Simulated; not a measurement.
**YS (Fm-3m): phonon inputs changed**

Which inputs matter for the phonons of YS (Fm-3m), and which break the run?

Program: an electronic-structure code. Level of theory: DFT PBEsol, scalar-relativistic, plane waves, norm-conserving pseudopotentials. Results are calculated unless marked as measured.

## 1. Starting point

The structure is cubic, space group Fm-3m (No. 225). Conventional cell: a = 5.459 Å, b = 5.459 Å, c = 5.459 Å, α = 90.00°, β = 90.00°, γ = 90.00°. Nearest to Y lie 6 S at 2.73 Å. S has 6 Y at 2.73 Å nearest. Farther neighbours and most contacts between anions are not listed.

## 2. Modes at Γ

The cell comes from relaxations at this level that are not shown. The zone centre comes first: it holds the modes that light can see, as far as symmetry allows. No field response is asked, since the mesh shows no gap.

Input file input.yaml:

```yaml
crystal:
  lattice:
    - [0.0, 2.7293379418, 2.7293379418]
    - [2.7293379418, 0.0, 2.7293379418]
    - [2.7293379418, 2.7293379418, 0.0]
  atoms:
    - { symbol: "Y", position: [0.5, 0.5, 0.5] }
    - { symbol: S, position: [0.0, 0.0, 0.0] }
kpoints:
  mp_grid: { grid: [12, 12, 12] }
hamiltonian:
  xc: pbesol
  pseudopotentials: { kind: nc }
scf:
  occupations: { method: methfessel_paxton, width: 0.15 }
output:
  eigenvalues: true
phonons:
  method: dfpt
```

The run is started by

```bash
$ dft run input.yaml --threads 4 --pin off --max-ram 7168MiB --backend cpu --events-out ev --progress --plain --runs-dir out
```

Numbers of over 12 decimals in the logs are rounded to 6 here.

Log:

```text
Engine: dft, aarch64-unknown-linux-gnu
Pseudopotentials: kind: nc
Pseudopotential: Y, nc, valence charge 11, recommended cutoff 979.609905 eV (normal), Y.nc.paw (PseudoDojo's, or run here from an input of PseudoDojo's: the run reads no file of this project's for it)
Pseudopotential: S, nc, valence charge 6, recommended cutoff 707.496042 eV (normal), S.nc.paw (PseudoDojo's, or run here from an input of PseudoDojo's: the run reads no file of this project's for it)
Functional definition: PBEsol
  exchange = pbesol_x
  correlation = pbesol_c
Crystal: 2 atoms, lattice volume = 40.663 Å³
Basis set: ecut = 979.609905 eV, 2741 PW (Γ), exchange–correlation on 80×80×80 points (8 copies of the dense FFT grid, shifted against one another)
Bands: 13, of which v1, the nominal top of the filled ones, is band 9 counted from 1 (8 counted from 0)
Symmetry: 48 space group operations
k-points: 163 of 1728 (irreducible under 8 space group operations, time reversal used)
Non-local potential: Y, projectors of the file, l = 0: 2, l = 1: 2, l = 2: 2
Non-local potential: S, projectors of the file, l = 0: 2, l = 1: 2, l = 2: 2
Initial density: superposition of atomic densities (chi_scale 0.1, normalization cell, long waves kept (reshape's long-wave potential 0.00 eV rms))
Initial wavefunctions: pseudopotential atomic-orbital guess
Functional: x = pbesol(κ = 0.804, μ = 0.123457), c = pbesol(β = 0.046)
SCF iter   1: F=—  HF=-1413.890770 eV  |F-HF|=—  |Δ(HF+E_count)|=         —  Δρ=2.50e-2  dr2=2.89e-1  ethr=3.10e-3  ⟨swp⟩=6.7  Hψ=31958  notcnv=0
automatic band count: the SCF goes on with 17 bands, as 13 were too few: they end inside the smearing window of the response
preconditioner: auto → none  [insulator: Δε(μ)=0.103 eV  Ē_g=11.543 eV  σ=0.150 eV  W_gap=0.53  n_scr=14 (ndim 8)  ℏωp=17.5 eV  f_vac=0.000  D(μ)=0.39/eV (n_scr^D=0)  ε∞_Penn≈3.3]
SCF iter   2: F=—  HF=-1413.807809 eV  |F-HF|=—  |Δ(HF+E_count)|=   8.30e-2  S|Δr|=    0.00e0  Δρ=8.67e-3  dr2=3.59e-2  ethr=1.70e-3  ⟨swp⟩=3.8  Hψ=6398  notcnv=0  defer=521
SCF iter   3: F=—  HF=-1413.801242 eV  |F-HF|=—  |Δ(HF+E_count)|=   6.57e-3  S|Δr|=    0.00e0  Δρ=4.57e-3  dr2=4.91e-3  ethr=2.11e-4  ⟨swp⟩=2.1  Hψ=2813  notcnv=0  defer=521
SCF iter   4: F=—  HF=-1413.801395 eV  |F-HF|=—  |Δ(HF+E_count)|=   1.53e-4  S|Δr|=    0.00e0  Δρ=1.08e-3  dr2=3.31e-4  ethr=2.89e-5  ⟨swp⟩=1.0  Hψ=2260  notcnv=0  defer=521
SCF iter   5: F=—  HF=-1413.801400 eV  |F-HF|=—  |Δ(HF+E_count)|=   4.36e-6  S|Δr|=    0.00e0  Δρ=1.51e-4  dr2=5.74e-6  ethr=1.95e-6  ⟨swp⟩=2.5  Hψ=3361  notcnv=0  defer=521
SCF iter   6: F=—  HF=-1413.801400 eV  |F-HF|=—  |Δ(HF+E_count)|=   4.04e-7  S|Δr|=    0.00e0  Δρ=1.89e-5  dr2=2.22e-7  ethr=3.37e-8  ⟨swp⟩=2.2  Hψ=3590  notcnv=0  defer=521
SCF iter   7: F=—  HF=-1413.801400 eV  |F-HF|=—  |Δ(HF+E_count)|=   5.02e-7  S|Δr|=    0.00e0  Δρ=2.79e-6  dr2=4.80e-9  ethr=1.30e-9  ⟨swp⟩=2.4  Hψ=4046  notcnv=0  defer=521
SCF iter   8: F=—  HF=-1413.801400 eV  |F-HF|=—  |Δ(HF+E_count)|=   1.77e-9  S|Δr|=    0.00e0  Δρ=2.40e-7  dr2=1.87e-11  ethr=2.83e-11  ⟨swp⟩=2.7  Hψ=3701  notcnv=0  defer=521
SCF iter   9: F=-1413.801400 eV  HF=-1413.801400 eV  |F-HF|=2.27e-13  |Δ(HF+E_count)|=  4.77e-12  S|Δr|=    0.00e0  Δρ=1.68e-8  dr2=4.57e-14  ethr=1.00e-12  ⟨swp⟩=13.2  Hψ=16430  notcnv=0
SCF 1 converged in 9 iterations: F = -1413.801400 eV  dr2 = 4.57e-14
DFPT response loops at Γ: preconditioner auto → Kerker (q_TF=auto, 2.359 Å⁻¹) (partly filled bands, converged f_vac=0.000); β = 1.00, the filter's whole step (`scf.mixing.beta` (0.50) is not read by the response loops under this deck's `scf.mixing.preconditioner`; to damp them name `kerker` or `kerker_dos`, under which they read `scf.mixing.beta`, and type it under 1.00, their step now; both keys bind the ground state too); Broyden in place of MSR1
SCF converged after 9 iterations
Stability not checked: this state was not tested for a lower state beside it, because cold or Methfessel-Paxton smearing, or corrected tetrahedra, fill the levels in a way that the test cannot read (fill_not_monotonic; see scf.lower_state_search)
Free energy (F): -1413.801400 eV
Harris-Foulkes:  -1413.801400 eV  (|F-HF|=2.27e-13)
Internal energy: -1413.803033 eV  (E = F + TS)
E sigma→0 (E₀):  -1413.801809 eV
Entropy (-TS):   0.001633 eV (0.816 meV/atom)
Fermi energy:    12.709649 eV
Step filling:    the computed levels leave a gap of 0.0410 eV = 0.3 smearing widths at the electron count; against every level under it full and every level over it empty, smearing changes F+E_penalty+E_count by +0.838 meV and its σ→0 estimate by +0.430 meV
--- Per-component energies (eV) ---
  E_band       = -71.261934
  E_kinetic    = 423.784702
  E_local      = -727.530917  (includes V_loc(G=0)·N_el)
  E_nonlocal   = 156.096149
  E_hartree    = 177.071713
  E_xc         = -304.073491
  E_vxc        = -277.755299  (∫ρ·V_xc dr)
  E_ewald      = -1139.151190
  E_smearing   = 0.001633  (= −TS)
  E_closure    = -0.000000  (closes the sum)
  Σ components = -1413.801400   (vs F -1413.801400, Δ=0.00e0)
--- Band table (eV; the first three rows and the last of 163) ---
  k-point 0: bands = [... 5 lower, 9.3099, 9.3099, 9.3099, 12.4821, 12.4821, 12.4821, 13.3408, 13.3408, ... 4 higher]
  k-point 1: bands = [... 5 lower, 8.8949, 9.0924, 9.0924, 12.5761, 12.6298, 12.6298, 13.6790, 13.6790, ... 4 higher]
  k-point 2: bands = [... 5 lower, 8.0084, 8.6192, 8.6192, 12.7389, 13.0191, 13.0191, 14.5548, 14.5548, ... 4 higher]
  k-point 162: bands = [... 5 lower, 7.2012, 7.4678, 7.4678, 13.5481, 13.5481, 15.5368, 16.2058, 16.6386, ... 4 higher]
--- Phonons (Γ-DFPT): 2 representative perturbations + reference, on 163 of 1728 k-points (Σ response iterations 6) ---
  k mesh reduced under 8 symmetry operations, with k and −k counted as one. Each operation leaves every solved perturbation unchanged. A smaller set is not used because it would not reduce the number of displacements times k-points to solve
  ASR residual: 3.575e-5 → 0.000e0 eV/Å²; symmetrization residual: 2.923e-6 eV/Å²
  ASR residual per site (eV/Å²): 3.57e-5 1.98e-6
  Γ frequencies (cm⁻¹): 0.00 0.00 0.00 300.10 300.10 300.10
  non-analytic LO–TO correction: not included (Born effective charges unavailable; polar crystals: no LO–TO splitting at Γ)
```

Elapsed: 17 s, on 4 threads of Arm Neoverse V2, shared host; peak memory 1 GiB.

Numbers from this step:

```
volume per atom                                         : 20.33 Å³
gap on the k-mesh                                       : 0 eV
sum-rule residual before enforcement                    : 3.57e-5 eV/Å²
point group                                             : m-3m
highest optical mode at the zone centre (no LO-TO term) : 300.1 cm⁻¹
lowest optical zone-centre mode                         : 300.1 cm⁻¹
```

Patterns of degenerate modes are one choice out of their space. The modes at Γ (shares of kinetic energy by element, %):

```
mode  frequency (cm⁻¹)  symmetry  Y %  S %
   1               0.0  acoustic   73   27
   2               0.0  acoustic   73   27
   3               0.0  acoustic   73   27
   4             300.1       T1u   27   73
   5             300.1       T1u   27   73
   6             300.1       T1u   27   73
```

Displacements in mode 6 (300.1 cm⁻¹), the largest set to 1:
```
Y1   0.00  0.00 -0.36
S2   0.00  0.00  1.00
```

Before it was imposed, the acoustic sum rule was missed by 3.6e-5 eV/Å². Small misses are needed for a sound result but don't prove that mesh and cutoff are converged. The lowest optical mode is real, 300 cm⁻¹.

## 3. The dispersion

Stability and thermal properties need the whole zone. Linear response on a 4×4×4 q mesh gives force constants as far as a supercell of that size would.

Edit input.yaml of step 2 so:

```diff
@@ -19 +19,8 @@
   method: dfpt
+  qmesh: [4, 4, 4]
+  temperatures: { t_max: 1000, t_step: 50 }
+  qpath:
+    path:
+      - [[0.0, 0.0, 0.0], [0.5, 0.0, 0.5], [0.625, 0.25, 0.625]]
+      - [[0.375, 0.375, 0.75], [0.0, 0.0, 0.0], [0.5, 0.5, 0.5], [0.5, 0.25, 0.75], [0.5, 0.0, 0.5]]
+    npoints: 10
```

Log:

```text
[...]
Crystal: 2 atoms, lattice volume = 40.663 Å³
Basis set: ecut = 979.609905 eV, 2741 PW (Γ), exchange–correlation on 80×80×80 points (8 copies of the dense FFT grid, shifted against one another)
Bands: 13, of which v1, the nominal top of the filled ones, is band 9 counted from 1 (8 counted from 0)
Symmetry: 48 space group operations
k-points: 72 of 1728
[...]
SCF iter   1: F=—  HF=-1413.890757 eV  |F-HF|=—  |Δ(HF+E_count)|=         —  Δρ=2.50e-2  dr2=2.89e-1  ethr=3.10e-3  ⟨swp⟩=6.6  Hψ=14053  notcnv=0
[...]
SCF iter   9: F=-1413.801400 eV  HF=-1413.801400 eV  |F-HF|=4.55e-13  |Δ(HF+E_count)|=  2.27e-13  S|Δr|=    0.00e0  Δρ=1.74e-8  dr2=4.91e-14  ethr=1.00e-12  ⟨swp⟩=13.1  Hψ=7285  notcnv=0
SCF 1 converged in 9 iterations: F = -1413.801400 eV  dr2 = 4.91e-14
phonons: the bands overlap, so this run is a metal and interpolates without the dipole-dipole term. If the crystal is really an insulator or semiconductor, its LO-TO splitting is missing
NSCF: frozen V_eff on 72 k-points
[...]
DFPT response loops at q = (0, 0, 0) (fractional): preconditioner auto → Kerker (q_TF=auto, 2.359 Å⁻¹) (partly filled bands, converged f_vac=0.000); β = 1.00, the filter's whole step (`scf.mixing.beta` (0.50) is not read by the response loops under this deck's `scf.mixing.preconditioner`; to damp them name `kerker` or `kerker_dos`, under which they read `scf.mixing.beta`, and type it under 1.00, their step now; both keys bind the ground state too); Broyden in place of MSR1
[...]
phonons.qmesh, q = [0.0000, 0.2500, -0.5000]: its response loops start from zero, take more passes and end by a threshold: the memory limit or budget leaves too little room for the subspace of the ground state's own states beside the solves, or none could be made (phonons.method)
[...]
SCF converged after 9 iterations
[...]
Free energy (F): -1413.801400 eV
[...]
Internal energy: -1413.803033 eV  (E = F + TS)
E sigma→0 (E₀):  -1413.801809 eV
Entropy (-TS):   0.001633 eV (0.816 meV/atom)
Fermi energy:    12.709649 eV
[...]
--- Band table (eV; the first three rows and the last of 72) ---
  k-point 0: bands = [... 5 lower, 9.3099, 9.3099, 9.3099, 12.4821, 12.4821, 12.4821, 13.3408, 13.3408, ... 4 higher]
  k-point 1: bands = [... 5 lower, 8.8949, 9.0924, 9.0924, 12.5761, 12.6298, 12.6298, 13.6790, 13.6790, ... 4 higher]
  k-point 2: bands = [... 5 lower, 8.0084, 8.6192, 8.6192, 12.7389, 13.0191, 13.0191, 14.5548, 14.5548, ... 4 higher]
  k-point 71: bands = [... 5 lower, 7.2012, 7.4678, 7.4678, 13.5481, 13.5481, 15.5368, 16.2058, 16.6386, ... 4 higher]
--- Phonons (Γ-DFPT): 2 representative perturbations + reference (Σ response iterations 5) ---
  ASR residual: 3.150e-5 → 0.000e0 eV/Å²; symmetrization residual: 4.976e-7 eV/Å²
  ASR residual per site (eV/Å²): 3.15e-5 1.20e-5
  Γ frequencies (cm⁻¹): 0.00 0.00 0.00 300.10 300.10 300.10
--- Phonons (arbitrary-q DFPT): 8 irreducible q on the 4×4×4 mesh ---
  q = [0.0000, 0.0000, 0.0000] (star 1, of the zone-centre solve; hermiticity 1.28e-7, symmetrization 3.53e-15): 0.00 0.00 0.00 300.10 300.10 300.10
  q = [0.0000, 0.0000, 0.2500] (star 8, 2 solved perturbations on 936 of 1728 k-point pairs; hermiticity 1.06e-7, symmetrization 8.05e-9, the responses' own estimated error 9.5e-5 eV/Å²): 99.04 99.04 121.21 293.58 295.56 295.56
[...]
q = [0.0000, 0.2500, 0.2500] (star 6, 4 solved perturbations in 1608 linear systems a pass and spin channel, the states on 510 of 1728 k-point pairs; hermiticity 1.43e-7, symmetrization 7.08e-10, the responses' own estimated error 1.0e-4 eV/Å²): 72.49 72.49 142.87 292.86 296.82 296.82
[...]
sum rule: each row above includes the acoustic sum rule's correction from the zone centre's row sums; it moved no ω² by more than (0.32 cm⁻¹)²
  mesh force constants: q→R imaginary residual 5.26e-18; ASR residual 3.150e-5 → 0.000e0 eV/Å²; symmetrization residual 6.217e-15 eV/Å²
  interpolated dispersion: 62 rows × 6 modes
  density of states and harmonic sums: on the 20×20×20 q-mesh, interpolated from the force constants of a 4×4×4 supercell (no non-analytic term)
  largest difference from the sums on the solved wave vectors: F 1.21e-2 eV, S 1.61e-5 and C_V 4.01e-6 eV/K
  zero-point energy: 0.075581 eV/cell   skipped modes (ω ≤ 0): 3   left out of the sums: 6.25e-5 of the cell's modes: C_V's classical limit lies that fraction below 3 k_B per atom; for a crystal, a wire or a layer, F and S can be off by more, and a phonons.interpolated_qmesh denser along its periods is the remedy for the sampling
```

The job ended after 9.5 min (4 threads; peak memory 4.9 GiB; 37 min of CPU time).

Numbers from this step:

```yaml
sum_rule_residual_before_enforcement: 3.15e-5 eV/Å²
lowest_frequency_on_the_path: 0 cm⁻¹
highest_frequency_on_the_path_or_at_a_solved_wavevector: 301.8 cm⁻¹
mean_frequency: 203.2 cm⁻¹
debye_temperature_second_moment: 413 K
logarithmic_mean_frequency: 180.6 cm⁻¹
lowest_mode_on_the_q_mesh_acoustic_modes_at_gamma_apart: 72.49 cm⁻¹
zero_point_energy_per_atom: 37.79 meV
heat_capacity_at_300_k: 22.77 J/(mol atoms K)
vibrational_entropy_at_300_k: 29.67 J/(mol atoms K)
edges_of_the_widest_gap_between_branches_on_path_and_mesh: 145.9, 281 cm⁻¹
```

Frequencies (cm⁻¹) solved at each irreducible wavevector; negative means imaginary. Frequencies by wavevector, by row:

```
q in reciprocal lattice units  star  mode 1  mode 2  mode 3  mode 4  mode 5  mode 6
                        0 0 0     1       0       0       0   300.1   300.1   300.1
                     0 0 0.25     8      99      99   121.2   293.6   295.6   295.6
                     0 0 -0.5     4   132.4   145.9   145.9     281     281   301.8
                  0 0.25 0.25     6    72.5    72.5   142.9   292.9   296.8   296.8
                  0 0.25 -0.5    24   105.2   121.3   124.7   290.8   291.7   295.6
                 0 0.25 -0.25    12    93.1   137.6   138.6   284.1   291.3   293.3
                  0 -0.5 -0.5     3      98      98   107.8   295.1   295.1   299.5
              0.25 -0.5 -0.25     6   108.1   108.1   120.3   287.5   293.2   293.2
```

Symmetry leaves 8 wavevectors to solve. The lowest mode among them, the acoustic zeros apart, lies at q = (0, 0.25, 0.25) and is real, 72.5 cm⁻¹.

## 4. Test: the unrelaxed cell

The change under test: the unrelaxed cell. Away from rest the second derivatives are not those of a minimum. Against the base run the input also has a 2×2×2 q mesh and a cap on SCF iterations.

Edit input.yaml of step 3 so:

```diff
@@ -2,5 +2,5 @@
   lattice:
-    - [0.0, 2.7293379418, 2.7293379418]
-    - [2.7293379418, 0.0, 2.7293379418]
-    - [2.7293379418, 2.7293379418, 0.0]
+    - [0.0, 2.74365, 2.74365]
+    - [2.74365, 0.0, 2.74365]
+    - [2.74365, 2.74365, 0.0]
   atoms:
@@ -15,2 +15,3 @@
   occupations: { method: methfessel_paxton, width: 0.15 }
+  max_iter: 70
 output:
@@ -19,3 +20,3 @@
   method: dfpt
-  qmesh: [4, 4, 4]
+  qmesh: [2, 2, 2]
   temperatures: { t_max: 1000, t_step: 50 }
```

Log:

```text
[...]
Crystal: 2 atoms, lattice volume = 41.306 Å³
Basis set: ecut = 979.609905 eV, 2891 PW (Γ), exchange–correlation on 80×80×80 points (8 copies of the dense FFT grid, shifted against one another)
Bands: 13, of which v1, the nominal top of the filled ones, is band 9 counted from 1 (8 counted from 0)
Symmetry: 48 space group operations
k-points: 72 of 1728
[...]
SCF iter   1: F=—  HF=-1413.887824 eV  |F-HF|=—  |Δ(HF+E_count)|=         —  Δρ=2.49e-2  dr2=2.93e-1  ethr=3.10e-3  ⟨swp⟩=6.6  Hψ=14009  notcnv=0
[...]
SCF iter   9: F=-1413.798207 eV  HF=-1413.798207 eV  |F-HF|=4.55e-13  |Δ(HF+E_count)|=  1.05e-11  S|Δr|=    0.00e0  Δρ=3.08e-8  dr2=2.11e-13  ethr=1.00e-12  ⟨swp⟩=13.4  Hψ=7643  notcnv=0
SCF 1 converged in 9 iterations: F = -1413.798207 eV  dr2 = 2.11e-13
[...]
SCF converged after 9 iterations
[...]
Free energy (F): -1413.798207 eV
[...]
Internal energy: -1413.799751 eV  (E = F + TS)
E sigma→0 (E₀):  -1413.798593 eV
Entropy (-TS):   0.001544 eV (0.772 meV/atom)
Fermi energy:    12.502877 eV
[...]
--- Band table (eV; the first three rows and the last of 72) ---
  k-point 0: bands = [... 5 lower, 9.0927, 9.0927, 9.0927, 12.2849, 12.2849, 12.2849, 13.1267, 13.1267, ... 4 higher]
  k-point 1: bands = [... 5 lower, 8.6835, 8.8825, 8.8825, 12.3744, 12.4297, 12.4297, 13.4556, 13.4556, ... 4 higher]
  k-point 2: bands = [... 5 lower, 7.8097, 8.4226, 8.4226, 12.5286, 12.8117, 12.8117, 14.3103, 14.3103, ... 4 higher]
  k-point 71: bands = [... 5 lower, 7.0246, 7.2698, 7.2698, 13.3237, 13.3237, 15.2640, 15.9049, 16.3458, ... 4 higher]
[...]
ASR residual: 6.430e-6 → 0.000e0 eV/Å²; symmetrization residual: 4.562e-7 eV/Å²
  ASR residual per site (eV/Å²): 6.43e-6 6.11e-6
  Γ frequencies (cm⁻¹): 0.00 0.00 0.00 291.21 291.21 291.21
--- Phonons (arbitrary-q DFPT): 3 irreducible q on the 2×2×2 mesh ---
[...]
interpolated dispersion: 62 rows × 6 modes
[...]
```

Elapsed: 59 s, on 4 threads; peak memory 2 GiB.

The run finished. A setting was moved off its sound value on purpose, so it serves as a test and not as the result.

The fault put into the input: phonons at the unrelaxed input cell.

[end of part 1 of 2]

[Logs are printed without paths, hosts, clocks, repeated set-up lines and the standing remarks that a program may print on its own settings, such as how far it seeks lower states.]

[Hosts, paths, dates, database ids (printed as entryN), source tags and the programs' standing remarks are cut or masked in the printed files.]
